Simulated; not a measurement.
# GaAs (F-43m) under uniaxial strain along [001], part 2 of 2

Wanted: the shifts of the zone-centre modes of GaAs (F-43m) with strain.

DFT PBE, scalar-relativistic, plane waves, PAW; PAW set soft_1.

So far. Step 3 (Tight relaxation): The forces vanish by symmetry and the pressure is 0.001 GPa, within the tolerances set. The cell now holds 23.71 Å³/atom.

## (4) Zone-centre response at rest

The force constants come from the linear response of the density to a displacement.

The modes at rest are the reference of the series.

The input, input.yaml:

```yaml
crystal:
  lattice:
    - [0.0, 2.8729471804, 2.8729471804]
    - [2.8729471804, 0.0, 2.8729471804]
    - [2.8729471804, 2.8729471804, 0.0]
  atoms:
    - { symbol: Ga, position: [0.0, 0.0, 0.0] }
    - { symbol: As, position: [0.75, 0.75, 0.75] }
kpoints:
  mp_grid: { grid: [12, 12, 12] }
hamiltonian:
  xc: pbe
  pseudopotentials: { kind: paw, paw: { folder: soft_1 } }
scf:
  occupations: { method: gaussian, width: 0.02 }
output:
  eigenvalues: true
phonons:
  method: dfpt
```

On the command line:

```bash
> dft run input.yaml --threads 4 --pin off --max-ram 10240MiB --backend cpu --events-out ev --progress --plain --runs-dir out
```

Numbers of over 12 decimals in the logs are rounded to 6 here.

The log of the run:

```text
zone centre: on kpoints.mp_grid the ground state, and the responses unless they are solved on pairs of k-points, stand on 163 of the mesh's 1728 k-points, reduced under 8 symmetry operations, with k and −k counted as one. Each operation leaves every solved displacement unchanged or reverses it
[...]
Crystal: 2 atoms, lattice volume = 47.426 Å³
Basis set: ecut = 420 eV, 941 PW (Γ), exchange–correlation on 60×60×60 points (8 copies of the dense FFT grid, shifted against one another)
Bands: 18, of which v1, the nominal top of the filled ones, is band 14 counted from 1 (13 counted from 0)
Symmetry: 24 space group operations
k-points: 163 of 1728 (irreducible under 8 space group operations, time reversal used)
[...]
SCF iter   1: F=—  HF=-8639.954971 eV  |F-HF|=—  |Δ(HF+E_count)|=         —  Δρ=4.21e-2  dr2=4.61e-1  ethr=3.10e-3  ⟨swp⟩=6.0  Hψ=13924  notcnv=0
[...]
SCF iter  10: F=-8639.873129 eV  HF=-8639.873129 eV  |F-HF|=0.00e0  |Δ(HF+E_count)|=  4.07e-10  Δρ=1.29e-8  dr2=5.35e-14  ethr=1.00e-12  ⟨swp⟩=6.0  Hψ=13200  notcnv=0
SCF 1 converged in 10 iterations: F = -8639.873129 eV  dr2 = 5.35e-14
[...]
DFPT response loops at Γ: preconditioner auto → none (the input reference at scf.mixing.eps_inf says where Resta's filter doesn't serve); β = 0.50; Broyden in place of MSR1
SCF converged after 10 iterations
Free energy (F): -8639.873129 eV
[...]
Internal energy: -8639.873129 eV  (E = F + TS)
E sigma→0 (E₀):  -8639.873129 eV
Fermi energy:    7.374946 eV
[...]
--- Band table (eV; the first three rows and the last of 163) ---
  k-point 0: bands = [... 10 lower, -5.0960, 7.2929, 7.2929, 7.2929, 7.4543, 11.0194, 11.0194, 11.0194]
  k-point 1: bands = [... 10 lower, -5.0199, 6.0126, 7.1884, 7.1884, 8.4032, 11.1447, 11.1773, 11.1773]
  k-point 2: bands = [... 10 lower, -4.7982, 4.5938, 6.9405, 6.9405, 8.7317, 11.5350, 11.5350, 11.8328]
  k-point 162: bands = [... 10 lower, -2.7578, 0.8730, 3.9856, 4.1772, 11.6894, 11.9908, 12.5541, 13.3222]
--- Phonons (Γ-DFPT): 2 representative perturbations + reference, on 163 of 1728 k-points (Σ response iterations 6) ---
  k mesh reduced under 8 symmetry operations, with k and −k counted as one. Each operation leaves every solved displacement unchanged or reverses it
  ASR residual: 1.262e-5 → 0.000e0 eV/Å²; symmetrization residual: 1.309e-6 eV/Å²
  ASR residual per site (eV/Å²): 4.29e-6 1.26e-5
  Γ frequencies (cm⁻¹): 0.00 0.00 0.00 251.90 251.90 251.90
  non-analytic LO–TO correction: not included (Born effective charges unavailable; polar crystals: no LO–TO splitting at Γ)
```

It took 11 s on 4 threads of Arm Neoverse V2, shared host; peak memory 0.72 GiB.

This step gave:

- sum-rule residual before enforcement: 1.26e-5 eV/Å²
- point group: -43m
- highest optical mode at the zone centre (no LO-TO term): 251.9 cm⁻¹
- lowest optical zone-centre mode: 251.9 cm⁻¹

Without the LO-TO term. Patterns of degenerate modes are one choice out of their space. The modes at Γ (shares of kinetic energy by element, %):

```tsv
mode	frequency (cm⁻¹)	symmetry	Ga %	As %
1	0.0	acoustic	48	52
2	0.0	acoustic	48	52
3	0.0	acoustic	48	52
4	251.9	T2	52	48
5	251.9	T2	52	48
6	251.9	T2	52	48
```

Displacements in mode 5 (251.9 cm⁻¹), the largest set to 1:
```
Ga1  1.00  0.00  0.00
As2 -0.93  0.00  0.00
```

Before it was imposed, the acoustic sum rule was missed by 1.3e-5 eV/Å². Small misses are needed for a sound result but don't prove that mesh and cutoff are converged. The lowest optical mode is real, 252 cm⁻¹.

## (5) Relaxation of a member: uniaxial strain of +1 % along [001]

The cell takes a uniaxial strain of +1 % along [001]. The strained length and the angles are held, while the rest of the cell and the atoms relax.

input.yaml, the sections that differ from step 4:

```yaml
crystal:
  lattice:
    - [0.0, 2.8729471804, 2.9016766522]
    - [2.8729471804, 0.0, 2.9016766522]
    - [2.8729471804, 2.8729471804, 0.0]
  atoms:
    - { symbol: Ga, position: [0.0, 0.0, 0.0] }
    - { symbol: As, position: [0.75, 0.75, 0.75] }
  conventional_axes: [[-1, 1, 1], [1, -1, 1], [1, 1, -1]]
output:
  forces: true
  stress: true
  eigenvalues: true
relax:
  adjacent_minimum: "off"
  f_tol: 0.001
  max_steps: 60
  cell: { stress_tol: 0.01, fix: [c, angles] }
# kpoints, hamiltonian, scf: as in step 4
# phonons: removed
```

The log of the run:

```text
[...]
Crystal: 2 atoms, lattice volume = 47.900 Å³
Basis set: ecut = 420 eV, 941 PW (Γ), exchange–correlation on 60×60×60 points (8 copies of the dense FFT grid, shifted against one another)
Bands: 18, of which v1, the nominal top of the filled ones, is band 14 counted from 1 (13 counted from 0)
Symmetry: 8 space group operations
[...]
k-points: 163 of 1728 (time reversal used)
[...]
k-point 162: bands = [... 10 lower, -2.8750, 0.6231, 4.8000, 4.8000, 8.8579, 9.0031, 16.9969, 16.9969]
--- Relaxed structure (3 steps of the walk, 3 accepted, 1 SCFs on fresh bases) ---
[...]
cell:  # Å, volume = 47.6239 Å³
    - [0, 2.864661, 2.9016766522]
    - [2.864661, 0, 2.9016766522]
    - [2.864661, 2.864661, 0]
  atoms:
    - { symbol: Ga, position: [0, 0, 0] }
    - { symbol: As, position: [0.750000, 0.750000, 0.750000] }
[key lines of the parts left out:]
SCF converged after 6 iterations
Free energy (F): -8639.872010 eV
Fermi energy:    7.318461 eV
P = ⅓ Tr σ = -0.2522 GPa (-2.522 kbar)
```

The job ended after 12 s (4 threads; peak memory 0.5 GiB).

Step by step:

```tsv
step	energy less that of the first step (eV)	largest force component (eV/Å)	pressure (GPa)	volume (Å³)
1	0.0000	0.0000	-0.59	47.90
2	-0.0004	0.0000	-0.30	47.66
3	-0.0004	0.0000	-0.25	47.62
4*	-0.0003	0.0000	-0.25	47.62
```

Relaxation steps marked * repeat the geometry before them on a plane-wave basis chosen anew for their cell, so energy and pressure can jump there.

The run keeps the 8 symmetry operations that it works with, so distortions that break them were not tested.

```tsv
conventional cell, symmetrised	before	after	change
a (Å)	4.063	4.051	-0.3 %
b (Å)	4.063	4.051	-0.3 %
c (Å)	5.803	5.803	-0.0 %
volume (Å³/atom)	23.95	23.81	-0.6 %
```

Final coordinates:

```cif
data_structure
_symmetry_space_group_name_H-M 'P 1'
_symmetry_Int_Tables_number 1
_cell_length_a 4.0775
_cell_length_b 4.0775
_cell_length_c 4.0512
_cell_angle_alpha 60.213
_cell_angle_beta 60.213
_cell_angle_gamma 59.574
_cell_volume 47.62
loop_
_atom_site_label
_atom_site_type_symbol
_atom_site_fract_x
_atom_site_fract_y
_atom_site_fract_z
_atom_site_occupancy
Ga1 Ga 0.00000 0.00000 0.00000 1
As2 As 0.75000 0.75000 0.75000 1
```

This step gave:

```yaml
pressure: -0.2522 GPa
volume_per_atom: 23.81 Å³
gap_on_the_k_mesh: 0.1061 eV
```

The forces vanish by symmetry.

The cell shrank by 0.6 % in volume.

## (6) Zone-centre modes of the member: uniaxial strain of +1 % along [001]

The zone-centre modes follow for uniaxial strain of +1 % along [001].

input.yaml, the sections that differ from step 5:

```yaml
crystal:
  lattice:
    - [0.0, 2.8646607477, 2.9016766522]
    - [2.8646607477, 0.0, 2.9016766522]
    - [2.8646607477, 2.8646607477, 0.0]
  atoms:
    - { symbol: Ga, position: [0.0, 0.0, 0.0] }
    - { symbol: As, position: [0.75, 0.75, 0.75] }
output:
  eigenvalues: true
phonons:
  method: dfpt
# kpoints, hamiltonian, scf: as in step 5
# relax: removed
```

The log of the run:

```text
[...]
Crystal: 2 atoms, lattice volume = 47.624 Å³
Basis set: ecut = 420 eV, 941 PW (Γ), exchange–correlation on 60×60×60 points (8 copies of the dense FFT grid, shifted against one another)
Bands: 18, of which v1, the nominal top of the filled ones, is band 14 counted from 1 (13 counted from 0)
Symmetry: 8 space group operations
k-points: 280 of 1728 (irreducible under 4 space group operations, time reversal used)
[...]
SCF iter   1: F=—  HF=-8639.953610 eV  |F-HF|=—  |Δ(HF+E_count)|=         —  Δρ=4.19e-2  dr2=4.59e-1  ethr=3.10e-3  ⟨swp⟩=6.0  Hψ=23849  notcnv=0
[...]
SCF iter  10: F=-8639.872010 eV  HF=-8639.872010 eV  |F-HF|=0.00e0  |Δ(HF+E_count)|=  4.13e-10  Δρ=1.30e-8  dr2=5.18e-14  ethr=1.00e-12  ⟨swp⟩=6.0  Hψ=22770  notcnv=0
SCF 1 converged in 10 iterations: F = -8639.872010 eV  dr2 = 5.18e-14
[...]
DFPT response loops at Γ: preconditioner auto → Kerker (q_TF=auto, 2.497 Å⁻¹) (partly filled bands, converged f_vac=0.095); β = 1.00, the filter's whole step (`scf.mixing.beta` (0.50) is not read by the response loops under this deck's `scf.mixing.preconditioner`; to damp them name `kerker` or `kerker_dos`, under which they read `scf.mixing.beta`, and type it under 1.00, their step now; both keys bind the ground state too); Broyden in place of MSR1
SCF converged after 10 iterations
Free energy (F): -8639.872010 eV
[...]
Internal energy: -8639.872010 eV  (E = F + TS)
E sigma→0 (E₀):  -8639.872010 eV
Entropy (-TS):   -0.000000 eV (-0.000 meV/atom)
Fermi energy:    7.318461 eV
[...]
--- Band table (eV; the first three rows and the last of 280) ---
  k-point 0: bands = [... 10 lower, -5.1204, 7.1922, 7.2642, 7.2642, 7.3703, 10.9546, 10.9546, 10.9894]
  k-point 1: bands = [... 10 lower, -5.0447, 5.9521, 7.1104, 7.1627, 8.3300, 11.0731, 11.1124, 11.1494]
  k-point 2: bands = [... 10 lower, -4.8245, 4.5410, 6.8584, 6.9221, 8.6616, 11.4741, 11.4756, 11.7759]
  k-point 279: bands = [... 10 lower, -2.8750, 0.6231, 4.8000, 4.8000, 8.8579, 9.0031, 16.9969, 16.9969]
[...]
ASR residual: 1.822e-5 → 0.000e0 eV/Å²; symmetrization residual: 3.536e-6 eV/Å²
  ASR residual per site (eV/Å²): 9.39e-6 1.82e-5
  Γ frequencies (cm⁻¹): 0.00 0.00 0.00 250.51 250.51 250.62
[...]
```

Wall time 30 s (4 threads); peak memory 0.98 GiB.

Numbers from this step:

```
sum-rule residual before enforcement                    : 1.82e-5 eV/Å²
point group                                             : -42m
highest optical mode at the zone centre (no LO-TO term) : 250.6 cm⁻¹
lowest optical zone-centre mode                         : 250.5 cm⁻¹
```

Without the LO-TO term. Patterns of degenerate modes are one choice out of their space. Modes at Γ, with each element's share of the kinetic energy:

```tsv
mode	frequency (cm⁻¹)	symmetry	Ga %	As %
1	0.0	acoustic	48	52
2	0.0	acoustic	48	52
3	0.0	acoustic	48	52
4	250.5	E	52	48
5	250.5	E	52	48
6	250.6	B2	52	48
```

Without the LO-TO term the lowest optical mode is real, 251 cm⁻¹, and the highest lies at 250.6 cm⁻¹.

## (7) Relaxation of a member: uniaxial strain of -4 % along [001]

The cell takes a uniaxial strain of -4 % along [001]. The strained length and the angles are held, while the rest of the cell and the atoms relax.

input.yaml, the sections that differ from step 6:

```yaml
crystal:
  lattice:
    - [0.0, 2.8999563747, 2.7580292932]
    - [2.8999563747, 0.0, 2.7580292932]
    - [2.8999563747, 2.8999563747, 0.0]
  atoms:
    - { symbol: Ga, position: [0.0, 0.0, 0.0] }
    - { symbol: As, position: [0.75, 0.75, 0.75] }
  conventional_axes: [[-1, 1, 1], [1, -1, 1], [1, 1, -1]]
output:
  forces: true
  stress: true
  eigenvalues: true
relax:
  adjacent_minimum: "off"
  f_tol: 0.001
  max_steps: 60
  cell: { stress_tol: 0.01, fix: [c, angles] }
# kpoints, hamiltonian, scf: as in step 6
# phonons: removed
```

The log of the run:

```text
[...]
Crystal: 2 atoms, lattice volume = 46.389 Å³
Basis set: ecut = 420 eV, 925 PW (Γ), exchange–correlation on 54×54×60 points (8 copies of the dense FFT grid, shifted against one another)
Bands: 18, of which v1, the nominal top of the filled ones, is band 14 counted from 1 (13 counted from 0)
Symmetry: 8 space group operations
[...]
k-points: 163 of 1728 (time reversal used)
[...]
k-point 162: bands = [... 10 lower, -2.5229, 1.0451, 4.7116, 4.7116, 8.8276, 8.8499, 17.4141, 17.4141]
--- Relaxed structure (3 steps of the walk, 3 accepted, 1 SCFs on fresh bases) ---
[...]
cell:  # Å, volume = 46.6997 Å³
    - [0, 2.909662, 2.7580292932]
    - [2.909662, 0, 2.7580292932]
    - [2.909662, 2.909662, 0]
  atoms:
    - { symbol: Ga, position: [0, 0, 0] }
    - { symbol: As, position: [0.75, 0.75, 0.750000] }
[key lines of the parts left out:]
SCF converged after 6 iterations
Free energy (F): -8639.855833 eV
Fermi energy:    7.708027 eV
P = ⅓ Tr σ = 0.9362 GPa (9.362 kbar)
```

Wall time 13 s (4 threads); peak memory 0.5 GiB; 51 s of CPU time.

The steps of the relaxation:

```tsv
step	energy less that of the first step (eV)	largest force component (eV/Å)	pressure (GPa)	volume (Å³)
1	0.0000	0.0000	1.38	46.39
2	-0.0004	0.0000	1.02	46.64
3	-0.0004	0.0000	0.94	46.70
4*	-0.0005	0.0000	0.94	46.70
```

Relaxation steps marked * repeat the geometry before them on a plane-wave basis chosen anew for their cell, so energy and pressure can jump there.

The run keeps the 8 symmetry operations that it works with, so distortions that break them were not tested.

```tsv
conventional cell, symmetrised	before	after	change
a (Å)	4.101	4.115	+0.3 %
b (Å)	4.101	4.115	+0.3 %
c (Å)	5.516	5.516	+0.0 %
volume (Å³/atom)	23.19	23.35	+0.7 %
```

Final coordinates:

```cif
data_structure
_symmetry_space_group_name_H-M 'P 1'
_symmetry_Int_Tables_number 1
_cell_length_a 4.0091
_cell_length_b 4.0091
_cell_length_c 4.1149
_cell_angle_alpha 59.123
_cell_angle_beta 59.123
_cell_angle_gamma 61.754
_cell_volume 46.70
loop_
_atom_site_label
_atom_site_type_symbol
_atom_site_fract_x
_atom_site_fract_y
_atom_site_fract_z
_atom_site_occupancy
Ga1 Ga 0.00000 0.00000 0.00000 1
As2 As 0.75000 0.75000 0.75000 1
```

This step gave:

| Property | Result |
| --- | --- |
| pressure | 0.9362 GPa |
| volume per atom | 23.35 Å³ |
| gap on the k-mesh | 0.07193 eV |

The forces vanish by symmetry.

The cell grew by 0.7 % in volume.

## (8) Modes of this member: uniaxial strain of -4 % along [001]

The zone-centre modes follow for uniaxial strain of -4 % along [001].

input.yaml, the sections that differ from step 7:

```yaml
crystal:
  lattice:
    - [0.0, 2.9096623175, 2.7580292932]
    - [2.9096623175, 0.0, 2.7580292932]
    - [2.9096623175, 2.9096623175, 0.0]
  atoms:
    - { symbol: Ga, position: [0.0, 0.0, 0.0] }
    - { symbol: As, position: [0.75, 0.75, 0.75] }
output:
  eigenvalues: true
phonons:
  method: dfpt
# kpoints, hamiltonian, scf: as in step 7
# relax: removed
```

The log of the run:

```text
[...]
Crystal: 2 atoms, lattice volume = 46.700 Å³
Basis set: ecut = 420 eV, 925 PW (Γ), exchange–correlation on 60×60×60 points (8 copies of the dense FFT grid, shifted against one another)
Bands: 18, of which v1, the nominal top of the filled ones, is band 14 counted from 1 (13 counted from 0)
Symmetry: 8 space group operations
k-points: 280 of 1728 (irreducible under 4 space group operations, time reversal used)
[...]
k-point 1: bands = [... 10 lower, -4.9197, 6.2222, 7.2814, 7.4875, 8.6688, 11.2337, 11.4432, 11.4863]
  k-point 2: bands = [... 10 lower, -4.6928, 4.7865, 7.0048, 7.2570, 8.9817, 11.6466, 11.7753, 12.1659]
  k-point 279: bands = [... 10 lower, -2.5229, 1.0451, 4.7116, 4.7116, 8.8276, 8.8499, 17.4141, 17.4141]
[...]
ASR residual: 1.934e-5 → 0.000e0 eV/Å²; symmetrization residual: 6.726e-6 eV/Å²
  ASR residual per site (eV/Å²): 8.92e-6 1.93e-5
  Γ frequencies (cm⁻¹): 0.00 0.00 0.00 254.90 256.06 256.06
[...]
[key lines of the parts left out:]
SCF converged after 10 iterations
Free energy (F): -8639.855833 eV
Fermi energy:    7.708026 eV
```

It took 30 s on 4 threads; peak memory 1 GiB; 1.9 min of CPU time.

This step gave:

| Item | Value |
| --- | --- |
| sum-rule residual before enforcement | 1.93e-5 eV/Å² |
| highest optical mode at the zone centre (no LO-TO term) | 256.1 cm⁻¹ |
| lowest optical zone-centre mode | 254.9 cm⁻¹ |

Without the LO-TO term. Patterns of degenerate modes are one choice out of their space. The modes at Γ (shares of kinetic energy by element, %):

```tsv
mode	frequency (cm⁻¹)	symmetry	Ga %	As %
1	0.0	acoustic	48	52
2	0.0	acoustic	48	52
3	0.0	acoustic	48	52
4	254.9	B2	52	48
5	256.1	E	52	48
6	256.1	E	52	48
```

Without the LO-TO term the lowest optical mode is real, 255 cm⁻¹, and the highest lies at 256.1 cm⁻¹.

## (9) The series together

The members are set side by side, also those not shown above.

Stress is positive in compression; energies are extrapolated to zero smearing, and E0 is that at rest; members with a gap under 0.05 eV are left out; the edges not held and the atoms are relaxed in each cell; all runs use 12×12×12 k points and Gaussian smearing of 0.02 eV. State of the crystal along the series:

```tsv
strain (%)	stress along the axis (GPa)	free strain along [100] (%)	free strain along [010] (%)	E - E0 (meV/atom)	gap on mesh (eV)
-4	2.805	1.278	1.278	8.648	0.07193
-3	2.144	0.9401	0.9401	4.902	0.09746
-2	1.454	0.6145	0.6145	2.195	0.121
-1	0.7392	0.3011	0.3011	0.5538	0.1423
0	8.57e-4	0	0	0	0.1614
1	-0.7574	-0.2884	-0.2884	0.5594	0.1061
```

Optical modes are counted from below at rest and tracked from member to member by their patterns, and modes that stay within 0.3 cm⁻¹ of each other stand once; labels, where given, are those at rest; members with a gap under 0.05 eV are left out; the edges not held and the atoms are relaxed in each cell; all runs use 12×12×12 k points and Gaussian smearing of 0.02 eV. Optical modes along the series:

```tsv
strain (%)	optical mode 1 T2, doublet (cm⁻¹)	optical mode 2 T2, singlet (cm⁻¹)
-4	256.1	254.9
-3	255.2	254.5
-2	254.3	253.8
-1	253.2	253
0	251.9	251.9
1	250.5	250.6
```

Value and slope at zero strain of a cubic (a lower polynomial where under five rows exist) through the rows within 2 % of rest. Slopes at rest:

```tsv
mode	frequency (cm⁻¹)	shift per percent of strain (cm⁻¹)	shift per GPa of compressive stress (cm⁻¹)
optical mode 1 T2, doublet	251.9	-1.32	1.76
optical mode 2 T2, singlet	251.9	-1.17	1.57
```

## (10) Results

| Quantity | Value |
| --- | --- |
| members | 6 |
| highest optical mode at the zone centre (no LO-TO term), at rest | 251.9 cm⁻¹ |
| Young’s modulus along [001] | 74.8 GPa |
| optical mode 1 T2, doublet, shift per percent | -1.32 cm⁻¹ |
| optical mode 2 T2, singlet, shift per percent | -1.17 cm⁻¹ |

**Reading.** The stress changes by 0.75 GPa for each percent, a Young’s modulus of 75 GPa along [001]. For each percent the free edge responds with -0.29 %. The strain lowers the symmetry: the level at 251.9 cm⁻¹ splits, into 256.1 and 254.9 cm⁻¹ at -4 %. The fastest shift in the table of slopes is -1.3 cm⁻¹ for each percent (optical mode 1 T2, doublet), or 1.8 cm⁻¹ for each GPa of compressive stress. For small strain, the measured shift of a line that Raman or infrared light can see, divided by its slope, estimates the stress, if the state of stress is of this kind. At strain (%) 2, 3 and 4 the gap on the mesh is under 0.05 eV, where mesh and smearing no longer suit, so these members are left out. These are harmonic frequencies at zero temperature: anharmonic shifts, linewidths and thermal expansion are left out. Only the zone centre was solved, so an instability at another wavevector cannot show here.

[Logs are printed without paths, hosts, clocks, repeated set-up lines and the standing remarks that a program may print on its own settings, such as how far it seeks lower states.]

[Hosts, paths, dates, database ids (printed as entryN), source tags and the programs' standing remarks are cut or masked in the printed files.]
